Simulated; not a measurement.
## AlNi (Pm-3m): pressure against volume, fitted and tested on a withheld row

The database entry behind the starting cell differs from later determinations by our own check (about 0.2 % short), so it need not match the best structure at ambient conditions.

System: AlNi (Pm-3m), 1 Al and 1 Ni in the cell. From the study “AlNi (Pm-3m): zone-centre modes under pressure”.

Method: DFT LDA, scalar-relativistic, plane waves, PAW; PAW set soft_1. Settings shared by all rows: cutoff 420 eV. The runs are without spin polarisation, although the cell has an odd electron count. The PAW files were made for PBE; the program adapts parts of them to the functional of the run, but their partial waves stay those of PBE, an approximation that was not tested in this session. Only the zone centre was solved, so an instability at another wavevector cannot show here.

Each row is one cell with its response, relaxed at fixed volume as far as symmetry leaves anything free; energies are extrapolated to zero smearing, and E0 is that at rest; shape and atoms are relaxed in each cell where symmetry leaves them free; all runs use 16×16×16 k points and Methfessel-Paxton smearing of 0.2 eV.

The table, with one value held back:

| volume (Å³/atom) | pressure (GPa) |
| --- | --- |
| 10.22 | 24.62 |
| 10.447 | ? |
| 10.674 | 13.16 |
| 10.901 | 8.30 |
| 11.129 | 3.93 |
| 11.242 | 1.91 |
| 11.356 | 0.00 |
| 11.583 | -3.53 |
| 11.81 | -6.69 |
| 12.037 | -9.54 |

Choose a law, fit it, and give the withheld pressure (volume = 10.447 Å³/atom).

**Law.** The bulk modulus is B = −dP/d ln V, and it changes with volume, so the pressure is fitted as a parabola in u = ln(V/11.242). In symbols, P = c0 + c1 u + c2 u², with pressure in GPa.

**Fit.** Least squares on 9 rows gives c0 = 1.8926, c1 = -196.253 and c2 = 437.298.

| volume (Å³/atom) | u | computed | fit | computed − fit |
| --- | --- | --- | --- | --- |
| 10.22 | -0.09531 | 24.62 | 24.570 | 0.050 |
| 10.674 | -0.051846 | 13.16 | 13.243 | -0.083 |
| 10.901 | -0.030802 | 8.30 | 8.353 | -0.053 |
| 11.129 | -0.010102 | 3.93 | 3.920 | 0.010 |
| 11.242 | 0 | 1.91 | 1.893 | 0.017 |
| 11.356 | 0.010089 | 0.00 | -0.043 | 0.043 |
| 11.583 | 0.029882 | -3.53 | -3.581 | 0.051 |
| 11.81 | 0.04929 | -6.69 | -6.718 | 0.028 |
| 12.037 | 0.068328 | -9.54 | -9.475 | -0.065 |

At V = 11.242, where u = 0, the slope gives B = −dP/d ln V = 196 GPa. The fit crosses zero pressure at u = 0.00986, V = 11.35 Å³/atom.

**Prediction.** At volume = 10.447 Å³/atom, u = -0.073342, so the law predicts 18.638 GPa. The computed value is 18.58 GPa, 0.058 below the prediction (0.3 % of it). The row lies between fitted rows, so this is an interpolation. The miss is about equal to the rms residual of the fit, 0.049.

Measured cost of this study's runs, whether or not they are used above (LDA, AlNi, 2 atoms, cutoff 420 eV), all on 4 threads of Arm Neoverse V1, shared host:

| run | k-mesh | runs | wall time |
| --- | --- | --- | --- |
| cell relaxation | 8×8×8 | 1 | 1.4 s |
| cell relaxation | 14×14×14 | 1 | 3 s |
| cell relaxation | 16×16×16 | 1 | 3.4 s |
| DFPT phonons | 16×16×16 | 10 | 8.6 to 9.6 s each |
| SCF | 16×16×16 | 9 | 0.97 to 1.1 s each |

[Hosts, paths, dates, database ids (printed as entryN), source tags and the programs' standing remarks are cut or masked in the printed files.]
